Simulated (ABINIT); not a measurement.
# CdF2 (Fm-3m): G0W0 with and without spin-orbit coupling

Wanted: the effect of spin-orbit coupling on the quasiparticle gap of CdF2 (Fm-3m).

Method: PBE and many-body steps on it, plane waves, in ABINIT 10.8.3.

## 1. The starting structure

It takes space group Fm-3m (No. 225, cubic). The conventional cell has a = 5.388 Å, b = 5.388 Å, c = 5.388 Å, α = 90.00°, β = 90.00°, γ = 90.00°. Nearest to Cd lie 8 F at 2.33 Å. F has 4 Cd at 2.33 Å nearest. Farther neighbours and most contacts between anions are not listed.

As a file:

```cif
data_structure
_symmetry_space_group_name_H-M 'Fm-3m'
_symmetry_Int_Tables_number 225
_cell_length_a 5.3880
_cell_length_b 5.3880
_cell_length_c 5.3880
_cell_angle_alpha 90.000
_cell_angle_beta 90.000
_cell_angle_gamma 90.000
_cell_volume 156.42
loop_
_atom_site_label
_atom_site_type_symbol
_atom_site_symmetry_multiplicity
_atom_site_Wyckoff_symbol
_atom_site_fract_x
_atom_site_fract_y
_atom_site_fract_z
_atom_site_occupancy
Cd1 Cd 4 a 0.00000 0.00000 0.00000 1
F1 F 8 c 0.25000 0.75000 0.75000 1
```

The cell and positions come from the Crystallography Open Database and are kept as given unless a step says otherwise.

## 2. Empty states on the mesh, 4×4×4 mesh, 56 bands

This step: ABINIT 10.8.3; DFT, PBE, plane waves, norm-conserving pseudopotentials.

The sums over transitions need many empty states on a uniform mesh; this step solves for them.

File run.abi:

```
acell 3*1.0 Angstrom
rprim 
  0.000000000000 2.694000000000 2.694000000000
  2.694000000000 -0.000000000000 2.694000000000
  2.694000000000 2.694000000000 -0.000000000000
ntypat 2
znucl 48 9
natom 3
typat 1 2 2
xred 
  0.000000000000 0.000000000000 0.000000000000
  0.250000000000 0.250000000000 0.250000000000
  0.750000000000 0.750000000000 0.750000000000
pp_dirpath "pseudos"
pseudos "Cd.upf, F.upf"
ecut 47
ngkpt 4 4 4
nshiftk 1
shiftk 0 0 0
kptopt 1
chksymbreak 0
iscf -2
irdden 1
istwfk *1
nband 56
nbdbuf 4
tolwfr 1e-09
nstep 60
prtvol 0
indata_prefix "in"
outdata_prefix "out"
tmpdata_prefix "tmp"
```

Command:

```sh
> OMP_NUM_THREADS=1 mpirun -n 8 abinit run.abi > log
```

Numbers of over 12 decimals in the logs are rounded to 6 here.

Log:

```text
.Version 10.8.3 of ABINIT. v10.8.2 released Aug 2026.

 Symmetries : space group Fm -3 m (#225); Bravais cF (face-center cubic)
[... echo of the input left out ...]
== DATASET  1 ==================================================================
-   mpi_nproc: 8, omp_nthreads: 1 (-1 if OMP is not activated)

--- !DatasetInfo
iteration_state: {dtset: 1, }
dimensions: {natom: 3, nkpt: 8, mband: 56, nsppol: 1, nspinor: 1, nspden: 1, mpw: 4092, }
cutoff_energies: {ecut:  47.0, pawecutdg:  -1.0, }
[...]
1.72280    1.72280    1.72280    1.85308    1.85308    1.98185    1.98185    1.98185
   2.00752    2.01086    2.01086    2.01086    2.02749    2.02749    2.02749    2.11808
 prteigrs : prtvol=0 or 1, do not print more k-points.

== END DATASET(S) ==============================================================
================================================================================

 -outvars: echo values of variables after computation  --------
            nband          56
             nkpt           8
          spgroup         225
 [... the other variables as echoed above ...]

 Calculation completed.
```

Run time: 14 s. Hardware: 8 MPI ranks of Arm Neoverse N1, shared host; peak memory 0.54 GiB; 1.9 min of CPU time.

Numbers from this step:

```
gap                                                           : 3.124 eV
k of the valence top                                          : -0.25, 0.5, 0.25
k of the conduction bottom                                    : 0, 0, 0
least direct gap                                              : 3.620 eV
k points computed                                             : 8
lowest point of the top converged band, above the valence top : 50.3958 eV
```

On this mesh the gap is 3.124 eV.

The density comes from a self-consistent run that is not shown.

## 3. Screening, 4×4×4 mesh, 52 bands, screening to 119.7 eV

The RPA dielectric matrix is built and inverted for each q.

This step: RPA screening on PBE, plane waves, norm-conserving pseudopotentials.

run.abi: that of step 2 with these lines changed.

```diff
@@ -21,10 +21,11 @@
 chksymbreak 0
-iscf -2
-irdden 1
 istwfk *1
-nband 56
-nbdbuf 4
-tolwfr 1e-09
-nstep 60
-prtvol 0
+occopt 1
+irdwfk 1
+optdriver 3
+nband 52
+ecuteps 4.4
+inclvkb 0
+awtr 1
+symchi 1
 indata_prefix "in"
```

Log:

```text
.Version 10.8.3 of ABINIT. v10.8.2 released Aug 2026.

 Symmetries : space group Fm -3 m (#225); Bravais cF (face-center cubic)
[... echo of the input left out ...]
== DATASET  1 ==================================================================
-   mpi_nproc: 8, omp_nthreads: 1 (-1 if OMP is not activated)

--- !DatasetInfo
iteration_state: {dtset: 1, }
dimensions: {natom: 3, nkpt: 8, mband: 52, nsppol: 1, nspinor: 1, nspden: 1, mpw: 4092, }
cutoff_energies: {ecut:  47.0, pawecutdg:  -1.0, }
electrons: {nelect:   3.40000000E+01, charge:   0.00000000E+00, occopt:   1.00000000E+00, tsmear:   1.00000000E-02, }

 SCREENING: Calculation of the susceptibility and dielectric matrices

 Based on a program developped by R.W. Godby, V. Olevano, G. Onida, and L. Reining.
 Incorporated in ABINIT by V. Olevano, G.-M. Rignanese, and M. Torrent.
.Using double precision arithmetic ; gwpc =  8

[... cell and pseudopotentials left out ...]
--------------------------------------------------------------------------------

 ==== K-mesh for the wavefunctions ====
 Number of points in the irreducible wedge :     8
[... list of points left out ...]
 Together with 48 symmetry operations and time-reversal symmetry
 yields    64 points in the full Brillouin Zone.

 ==== Q-mesh for the screening function ====
 Number of points in the irreducible wedge :     8
[... list of points left out ...]
 Together with 48 symmetry operations and time-reversal symmetry
 yields    64 points in the full Brillouin Zone.

 setmesh: FFT mesh size selected  =    30x   30x   30
          total number of points  =        27000

 vcoul_init : cutoff-mode = AUXILIARY_FUNCTION
 q-points for optical limit:   1
     1)      0.000010    0.000020    0.000030

- screening: taking advantage of time-reversal symmetry
- Maximum band index for partially occupied states nbvw = 17
- Remaining bands to be divided among processors   nbcw = 35
- Number of bands treated by each node ~4

 Number of electrons calculated from density =   34.0000; Expected =   34.0000
 average of density, n =  0.128843
 r_s =    1.2282
 omega_plasma =   34.6246 [eV]

 calculating chi0 at frequencies [eV] :
  1    0.000000E+00    0.000000E+00
  2    0.000000E+00    3.462465E+01

--------------------------------------------------------------------------------
  q-point number  1        q = ( 0.000000, 0.000000, 0.000000) [r.l.u.]
--------------------------------------------------------------------------------
[... chi0 elements left out ...]
 For q-point:  0.000010 0.000020 0.000030
  dielectric constant =   3.6019
  dielectric constant without local fields =   3.7279

  Average fulfillment of the sum rule on Im[epsilon] for q-point    1 :     32.04  [%]
[... wings left out ...]
  q-point number  2        q = ( 0.250000, 0.000000, 0.000000) [r.l.u.]
--------------------------------------------------------------------------------
[... chi0 elements left out ...]
  Average fulfillment of the sum rule on Im[epsilon] for q-point    2 :     49.24  [%]

 [... 6 further q-points ...]
```

The job ended after 23 s (8 MPI ranks; peak memory 1.3 GiB).

This step gave:

```
ε∞ with local fields, on this mesh, along the program's q direction : 3.602
the same without local fields                                       : 3.728
plasma frequency                                                    : 34.62 eV
plane waves in the screening matrix                                 : 113
```

Local fields lower ε∞ by 3 %. On a Γ-centred mesh this coarse the value itself is usually too large, while a short band sum pulls it down.

## 4. Scalar-relativistic

The self-energy is evaluated for the states that the input lists, and the levels follow from it, in one-shot runs by the linearised quasiparticle equation.

This step: G0W0 on PBE, plane waves, norm-conserving pseudopotentials.

run.abi: that of step 3 with these lines changed.

```diff
@@ -24,8 +24,17 @@
 irdwfk 1
-optdriver 3
+optdriver 4
 nband 52
+gwcalctyp 0
+ecutsigx 47
+symsigma 1
+nkptgw 2
+kptgw 
+  -0.2500000000 0.5000000000 0.2500000000
+  0.0000000000 0.0000000000 0.0000000000
+bdgw 
+  16 19
+  15 21
 ecuteps 4.4
-inclvkb 0
-awtr 1
-symchi 1
+irdscr 1
+ppmodel 1
 indata_prefix "in"
```

Log:

```text
.Version 10.8.3 of ABINIT. v10.8.2 released Aug 2026.

 Symmetries : space group Fm -3 m (#225); Bravais cF (face-center cubic)
[... echo of the input left out ...]
== DATASET  1 ==================================================================
-   mpi_nproc: 8, omp_nthreads: 1 (-1 if OMP is not activated)

--- !DatasetInfo
iteration_state: {dtset: 1, }
dimensions: {natom: 3, nkpt: 8, mband: 52, nsppol: 1, nspinor: 1, nspden: 1, mpw: 4092, }
cutoff_energies: {ecut:  47.0, pawecutdg:  -1.0, }
electrons: {nelect:   3.40000000E+01, charge:   0.00000000E+00, occopt:   1.00000000E+00, tsmear:   1.00000000E-02, }

 SIGMA: Calculation of the GW corrections

 Based on a program developped by R.W. Godby, V. Olevano, G. Onida, and L. Reining.
 Incorporated in ABINIT by V. Olevano, G.-M. Rignanese, and M. Torrent.
.Using double precision arithmetic ; gwpc =  8

[... cell and pseudopotentials left out ...]
--------------------------------------------------------------------------------

 ==== K-mesh for the wavefunctions ====
 Number of points in the irreducible wedge :     8
[... list of points left out ...]
 Together with 48 symmetry operations and time-reversal symmetry
 yields    64 points in the full Brillouin Zone.

 ==== Q-mesh for screening function ====
 Number of points in the irreducible wedge :     8
[... list of points left out ...]
 Together with 48 symmetry operations and time-reversal symmetry
 yields    64 points in the full Brillouin Zone.

 vcoul_init : cutoff-mode = AUXILIARY_FUNCTION
 q-points for optical limit:   1
     1)      0.000010    0.000020    0.000030
 setmesh: FFT mesh size selected  =    45x   45x   45
          total number of points  =        91125

 Number of electrons calculated from density =   34.0000; Expected =   34.0000
 average of density, n =  0.128843
 r_s =    1.2282
 omega_plasma =   34.6246 [eV]

 === KS Band Gaps ===
  >>>> For spin  1
   Minimum direct gap =   3.6194 [eV], located at k-point      :   0.0000  0.0000  0.0000
   Fundamental gap    =   3.1240 [eV], Top of valence bands at :  -0.2500  0.5000  0.2500
                                       Bottom of conduction at :   0.0000  0.0000  0.0000
 SIGMA fundamental parameters:
 PLASMON POLE MODEL  1
 number of plane-waves for SigmaX                 4015
 number of plane-waves for SigmaC and W            113
 number of plane-waves for wavefunctions          4015
 number of bands                                    52
 number of independent spin polarizations            1
 number of spinorial components                      1
 number of k-points in IBZ                           8
 number of q-points in IBZ                           8
 number of symmetry operations                      48
 number of k-points in BZ                           64
 number of q-points in BZ                           64
 number of frequencies for dSigma/dE                 9
 frequency step for dSigma/dE [eV]                0.25
 number of omega for Sigma on real axis              0
 max omega for Sigma on real axis  [eV]           0.00
 zcut for avoiding poles [eV]                     0.10

 EPSILON^-1 parameters (SCR file):
 dimension of the eps^-1 matrix on file            113
 dimension of the eps^-1 matrix used               113
 number of plane-waves for wavefunctions          4015
 number of bands                                    52
 number of q-points in IBZ                           8
 number of frequencies                               2
 number of real frequencies                          1
 number of imag frequencies                          1

 matrix elements of self-energy operator (all in [eV])

 Perturbative Calculation

--- !SelfEnergy_ee
iteration_state: {dtset: 1, }
kpoint     : [  -0.250,    0.500,    0.250, ]
spin       : 1
KS_gap     :    8.101
QP_gap     :   11.380
Delta_QP_KS:    3.279
data: !SigmaeeData |
     Band     E0 <VxcDFT>   SigX SigC(E0)      Z dSigC/dE  Sig(E)    E-E0       E
       16   2.536 -23.138 -30.563   6.065   0.789  -0.267 -24.211  -1.073   1.463
       17   3.135 -24.392 -31.575   5.897   0.799  -0.251 -25.420  -1.028   2.107
       18  11.236 -16.752 -10.745  -3.352   0.848  -0.179 -14.500   2.251  13.487
       19  14.664 -10.958  -6.360  -3.380   0.868  -0.152  -9.901   1.057  15.721

--- !SelfEnergy_ee
iteration_state: {dtset: 1, }
kpoint     : [   0.000,    0.000,    0.000, ]
spin       : 1
KS_gap     :    3.619
QP_gap     :    5.960
Delta_QP_KS:    2.340
data: !SigmaeeData |
     Band     E0 <VxcDFT>   SigX SigC(E0)      Z dSigC/dE  Sig(E)    E-E0       E
       15   2.640 -24.993 -32.322   5.748   0.811  -0.233 -26.275  -1.282   1.357
       16   2.640 -24.993 -32.322   5.748   0.811  -0.233 -26.275  -1.282   1.357
       17   2.640 -24.993 -32.322   5.748   0.811  -0.233 -26.275  -1.282   1.357
       18   6.259 -12.403  -7.938  -3.252   0.872  -0.147 -11.345   1.058   7.317
       19  15.876 -10.202  -4.669  -3.920   0.873  -0.145  -8.794   1.409  17.284
       20  15.876 -10.202  -4.669  -3.920   0.873  -0.145  -8.794   1.409  17.284
       21  15.876 -10.202  -4.669  -3.920   0.873  -0.145  -8.794   1.409  17.284

== END DATASET(S) ==============================================================
================================================================================

 -outvars: echo values of variables after computation  --------
           etotal      0.0000000000E+00
            nband          52
             nkpt           8
          spgroup         225
 [... the other variables as echoed above ...]

 Calculation completed.
```

Wall time 7.2 s (8 MPI ranks); peak memory 1.4 GiB; 57 s of CPU time.

Numbers from this step:

| Property | Result |
| --- | --- |
| G0W0 gap on the points computed | 5.21 eV |
| starting gap on the mesh | 3.124 eV |
| k of the valence top | -0.25, 0.5, 0.25 |
| k of the conduction bottom | 0, 0, 0 |
| Z at the valence top | 0.799 |
| Z at the conduction bottom | 0.872 |
| least direct G0W0 gap on the computed points | 5.96 eV |

The gap on the mesh goes from 3.12 eV to 5.21 eV, a correction of +2.09 eV.

## 5. Empty states on the mesh, 4×4×4 mesh, 114 bands

This step: DFT, PBE with spin-orbit coupling, plane waves, norm-conserving pseudopotentials.

run.abi: that of step 4 with these lines changed.

```diff
@@ -16,2 +16,3 @@
 ecut 47
+nspinor 2
 ngkpt 4 4 4
@@ -21,20 +22,10 @@
 chksymbreak 0
+iscf -2
+irdden 1
 istwfk *1
-occopt 1
-irdwfk 1
-optdriver 4
-nband 52
-gwcalctyp 0
-ecutsigx 47
-symsigma 1
-nkptgw 2
-kptgw 
-  -0.2500000000 0.5000000000 0.2500000000
-  0.0000000000 0.0000000000 0.0000000000
-bdgw 
-  16 19
-  15 21
-ecuteps 4.4
-irdscr 1
-ppmodel 1
+nband 114
+nbdbuf 10
+tolwfr 1e-09
+nstep 60
+prtvol 0
 indata_prefix "in"
```

Log:

```text
.Version 10.8.3 of ABINIT. v10.8.2 released Aug 2026.

 Symmetries : space group Fm -3 m (#225); Bravais cF (face-center cubic)
[... echo of the input left out ...]
== DATASET  1 ==================================================================
-   mpi_nproc: 8, omp_nthreads: 1 (-1 if OMP is not activated)

--- !DatasetInfo
iteration_state: {dtset: 1, }
dimensions: {natom: 3, nkpt: 8, mband: 114, nsppol: 1, nspinor: 2, nspden: 1, mpw: 4092, }
cutoff_energies: {ecut:  47.0, pawecutdg:  -1.0, }
[...]
2.00734    2.00734    2.01079    2.01079    2.01079    2.01079    2.01079    2.01079
   2.02746    2.02746    2.02746    2.02746    2.02746    2.02746    2.11802    2.11803
   2.11818    2.11830
 prteigrs : prtvol=0 or 1, do not print more k-points.

== END DATASET(S) ==============================================================
================================================================================

 -outvars: echo values of variables after computation  --------
            nband         114
             nkpt           8
          spgroup         225
 [... the other variables as echoed above ...]

 Calculation completed.
```

Run time: 98 s. Hardware: 8 MPI ranks; peak memory 0.73 GiB; 13 min of CPU time.

Numbers from this step:

```yaml
gap: 3.120 eV
k_of_the_valence_top: -0.25, 0.5, 0.25
k_of_the_conduction_bottom: 0, 0, 0
least_direct_gap: 3.534 eV
k_points_computed: 8
lowest_point_of_the_top_converged_band_above_the_valence_top: 50.4992 eV
```

On this mesh the gap is 3.120 eV.

The density comes from a self-consistent run that is not shown, made with spin-orbit coupling and fully relativistic files.

## 6. Screening, 4×4×4 mesh, 104 bands, screening to 119.7 eV

This step: RPA screening on PBE with spin-orbit coupling, plane waves, norm-conserving pseudopotentials.

run.abi: that of step 5 with these lines changed.

```diff
@@ -22,10 +22,11 @@
 chksymbreak 0
-iscf -2
-irdden 1
 istwfk *1
-nband 114
-nbdbuf 10
-tolwfr 1e-09
-nstep 60
-prtvol 0
+occopt 1
+irdwfk 1
+optdriver 3
+nband 104
+ecuteps 4.4
+inclvkb 0
+awtr 1
+symchi 1
 indata_prefix "in"
```

Log:

```text
.Version 10.8.3 of ABINIT. v10.8.2 released Aug 2026.

 Symmetries : space group Fm -3 m (#225); Bravais cF (face-center cubic)
[... echo of the input left out ...]
== DATASET  1 ==================================================================
-   mpi_nproc: 8, omp_nthreads: 1 (-1 if OMP is not activated)

--- !DatasetInfo
iteration_state: {dtset: 1, }
dimensions: {natom: 3, nkpt: 8, mband: 104, nsppol: 1, nspinor: 2, nspden: 1, mpw: 4092, }
cutoff_energies: {ecut:  47.0, pawecutdg:  -1.0, }
electrons: {nelect:   3.40000000E+01, charge:   0.00000000E+00, occopt:   1.00000000E+00, tsmear:   1.00000000E-02, }

 SCREENING: Calculation of the susceptibility and dielectric matrices

 Based on a program developped by R.W. Godby, V. Olevano, G. Onida, and L. Reining.
 Incorporated in ABINIT by V. Olevano, G.-M. Rignanese, and M. Torrent.
.Using double precision arithmetic ; gwpc =  8

[... cell and pseudopotentials left out ...]
--------------------------------------------------------------------------------

 ==== K-mesh for the wavefunctions ====
 Number of points in the irreducible wedge :     8
[... list of points left out ...]
 Together with 48 symmetry operations and time-reversal symmetry
 yields    64 points in the full Brillouin Zone.

 ==== Q-mesh for the screening function ====
 Number of points in the irreducible wedge :     8
[... list of points left out ...]
 Together with 48 symmetry operations and time-reversal symmetry
 yields    64 points in the full Brillouin Zone.

 setmesh: FFT mesh size selected  =    30x   30x   30
          total number of points  =        27000

 vcoul_init : cutoff-mode = AUXILIARY_FUNCTION
 q-points for optical limit:   1
     1)      0.000010    0.000020    0.000030

- screening: taking advantage of time-reversal symmetry
- Maximum band index for partially occupied states nbvw = 34
- Remaining bands to be divided among processors   nbcw = 70
- Number of bands treated by each node ~8

 Number of electrons calculated from density =   34.0000; Expected =   34.0000
 average of density, n =  0.128843
 r_s =    1.2282
 omega_plasma =   34.6246 [eV]

 calculating chi0 at frequencies [eV] :
  1    0.000000E+00    0.000000E+00
  2    0.000000E+00    3.462465E+01

--------------------------------------------------------------------------------
  q-point number  1        q = ( 0.000000, 0.000000, 0.000000) [r.l.u.]
--------------------------------------------------------------------------------
[... chi0 elements left out ...]
 For q-point:  0.000010 0.000020 0.000030
  dielectric constant =   3.6043
  dielectric constant without local fields =   3.7305

  Average fulfillment of the sum rule on Im[epsilon] for q-point    1 :     32.06  [%]
[... wings left out ...]
  q-point number  2        q = ( 0.250000, 0.000000, 0.000000) [r.l.u.]
--------------------------------------------------------------------------------
[... chi0 elements left out ...]
  Average fulfillment of the sum rule on Im[epsilon] for q-point    2 :     49.40  [%]

 [... 6 further q-points ...]
```

It took 4.3 min on 8 MPI ranks; peak memory 3.2 GiB.

Numbers from this step:

| Property | Result |
| --- | --- |
| ε∞ with local fields, on this mesh, along the program's q direction | 3.604 |
| the same without local fields | 3.731 |
| plasma frequency | 34.62 eV |
| plane waves in the screening matrix | 113 |

[end of part 1 of 2]

[Paths, hosts, dates, memory and timing lines, banners, echoed tables and standing remarks are left out of the program output.]

[Logs are printed without paths, hosts, clocks, repeated set-up lines and the standing remarks that a program may print on its own settings, such as how far it seeks lower states.]

[Runs of the session that timed out or met a known fault of the program may be left out.]

[Hosts, paths, dates, database ids (printed as entryN), source tags and the programs' standing remarks are cut or masked in the printed files.]

[G0W0 gaps are taken among the corrected bands and points alone; a level outside them can change the order at an edge.]

[Where the unnamed code stands beside ABINIT at settings called matched, ABINIT's density can come from a denser mesh and the files from another edition; pairs whose starting gaps differed by over 0.03 eV were left out, so agreement reads better than it is.]
